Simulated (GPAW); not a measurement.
The Ag L₃ edge of atom 1 in Ag2O (Pn-3m), with 2 O at 2.04 Å (linear, site symmetry -3m), was computed in 2 ways: excited-electron core hole (neutral cell) and no core hole. Program and functional: GPAW, RPBE, Gaussian full width 2.4 eV up to 4 eV, rising linearly to 3.5 eV at 25 eV; cells of 6 and 12 atoms (the run without a hole in the smaller).

Each run is counted from its own lowest empty level or Fermi level and scaled to a mean of 1 over its first 20 eV.

| E (eV) | run 1 | run 2 |
| --- | --- | --- |
| -2.00 | 0.02 | 0.05 |
| -1.25 | 0.08 | 0.19 |
| -0.50 | 0.26 | 0.43 |
| 0.25 | 0.60 | 0.66 |
| 1.00 | 1.03 | 0.73 |
| 1.75 | 1.37 | 0.71 |
| 2.50 | 1.48 | 0.70 |
| 3.25 | 1.36 | 0.74 |
| 4.00 | 1.19 | 0.76 |
| 4.75 | 1.07 | 0.73 |
| 5.50 | 0.98 | 0.70 |
| 6.25 | 0.90 | 0.67 |
| 7.00 | 0.83 | 0.65 |
| 7.75 | 0.76 | 0.63 |
| 8.50 | 0.70 | 0.65 |
| 9.25 | 0.67 | 0.75 |
| 10.00 | 0.69 | 0.90 |
| 10.75 | 0.77 | 1.04 |
| 11.50 | 0.89 | 1.10 |
| 12.25 | 0.97 | 1.07 |
| 13.00 | 0.97 | 0.99 |
| 13.75 | 0.92 | 0.93 |
| 14.50 | 0.84 | 0.93 |
| 15.25 | 0.79 | 1.02 |
| 16.00 | 0.80 | 1.21 |
| 16.75 | 0.91 | 1.46 |
| 17.50 | 1.08 | 1.70 |
| 18.25 | 1.30 | 1.87 |
| 19.00 | 1.51 | 1.94 |
| 19.75 | 1.67 | 1.91 |
| 20.50 | 1.74 | 1.80 |
| 21.25 | 1.71 | 1.67 |
| 22.00 | 1.63 | 1.55 |
| 22.75 | 1.53 | 1.43 |
| 23.50 | 1.44 | 1.33 |
| 24.25 | 1.34 | 1.25 |
| 25.00 | 1.24 | 1.18 |
| 25.75 | 1.17 | 1.14 |
| 26.50 | 1.11 | 1.13 |
| 27.25 | 1.07 | 1.13 |
| 28.00 | 1.05 | 1.13 |
| 28.75 | 1.02 | 1.13 |
| 29.50 | 0.99 | 1.13 |
| 30.25 | 0.97 | 1.16 |
| 31.00 | 0.97 | 1.26 |
| 31.75 | 1.03 | 1.41 |

The database entry behind the starting cell is an old determination (1922), so it need not match the best structure at ambient conditions.

Question: Which run is which?

Run 1: no core hole (area from −2 to 6 eV 7.2, main maxima 2.4 eV (1.48), 12.6 eV (0.98) and 20.6 eV (1.74)). Run 2: excited-electron core hole (neutral cell) (area from −2 to 6 eV 4.9, main maxima 4.0 eV (0.76), 11.6 eV (1.10) and 19.2 eV (1.94)). With each curve scaled to its own mean, the area from −2 to 6 eV with the hole is 4.9 against 7.2, and the centre of weight from −1 to 20 eV moves by +1.7 eV (first and strongest maxima below 20 eV: 2.4 eV (1.48) and 12.6 eV (0.98) without the hole, 4.0 eV (0.76), 11.6 eV (1.10) and 19.2 eV (1.94) with it): the near-edge weight falls against the higher-lying part.

Run times and hardware (GPAW, RPBE, Ag2O, cutoff 500 eV), all on 4 MPI ranks of Arm Neoverse V2, shared host:

| run | atoms | k-mesh | spectrum's k-mesh | empty bands | core hole | wall time |
| --- | --- | --- | --- | --- | --- | --- |
| SCF | 6 | 5×5×5 | – | – | – | 15 s |
| core-level spectrum | 6 | 7×7×7 | 6×6×6 | 66 | – | 58 s |
| core-level spectrum | 12 | 5×5×5 | 6×6×6 | 128 | XCH | 5.2 min |

[Hosts, paths, dates, database ids (printed as entryN), source tags and the programs' standing remarks are cut or masked in the printed files.]

[Lists of maxima count a maximum above −3 eV only where it reaches 4 % of the highest in the window and stands out from its surroundings by 2 % of it (1.5 % where it reaches 55 %); shoulders and weaker maxima are passed over, and of the rest the first, up to two pre-edge ones and the few strongest are named.]
